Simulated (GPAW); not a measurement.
**AlAs (F-43m): refractive index against wavelength**

The refractive index of AlAs (F-43m) below the direct gap (2.06 eV on the mesh) is read from one computed spectrum, n = √(Re ε).

Cell: a, b, c = 4.003, 4.003, 4.003 Å (primitive vectors), 2 atoms.

Method: GPAW 26.7.0, PBE, RPA, k-mesh 11×11×11, local fields up to 60 eV, Lorentzian half width 0.2 eV.

Launch of the response step: `OMP_NUM_THREADS=1 python df.py`. The run took 42 s, its band step included, on 1 thread of Arm Neoverse V2 (shared host).

| wavelength (nm) | photon energy E (eV) | n |
| --- | --- | --- |
| 3000 | 0.413 | 2.9424 |
| 2000 | 0.620 | 2.9578 |
| 1550 | 0.800 | 2.9769 |
| 1310 | 0.946 | 2.9966 |
| 1064 | 1.165 | 3.0342 |
| 850 | 1.459 | ? |

In the single-oscillator model n² − 1 = E₀E_d/(E₀² − E²), so 1/(n² − 1) = E₀/E_d − E²/(E₀E_d) is linear in E².

Working, on the rows shown:

| x = E² (eV²) | y = 1/(n² − 1) |
| --- | --- |
| 0.170801 | 0.130587 |
| 0.384302 | 0.129056 |
| 0.639837 | 0.127195 |
| 0.895757 | 0.125319 |
| 1.35784 | 0.121857 |

Means: x̄ = 0.68971, ȳ = 0.1268. Σ(x − x̄)(y − ȳ) = -0.006282, Σ(x − x̄)² = 0.8539. Slope = -0.006282 / 0.8539 = -0.007357; intercept = ȳ − slope · x̄ = 0.13188. Turned back into n, the line misses the rows shown by at most 0.00034.

Task: Predict the last column of the withheld row from the fit.

Result: At x = 2.1276 the line gives y = 0.11622, that is 3.0990. The run gave 3.1031, so the extrapolation is off by 0.0041, 3 % of the range in the table.

Refitted with all rows, the slope is -0.007515 and the intercept 0.13197. These give E₀ = √(intercept/−slope) = 4.19 eV and E_d = E₀/intercept = 31.8 eV; E₀ is 2.0 times the direct gap. The electronic limit at long wavelengths, without lattice vibrations, is n = √(1 + 1/intercept) = 2.929. Excitons are left out; PBE gaps are as a rule too small. The values come from a sum over the points of one k-mesh and carry its error, which grows as the direct gap shrinks. Spin-orbit coupling is left out.
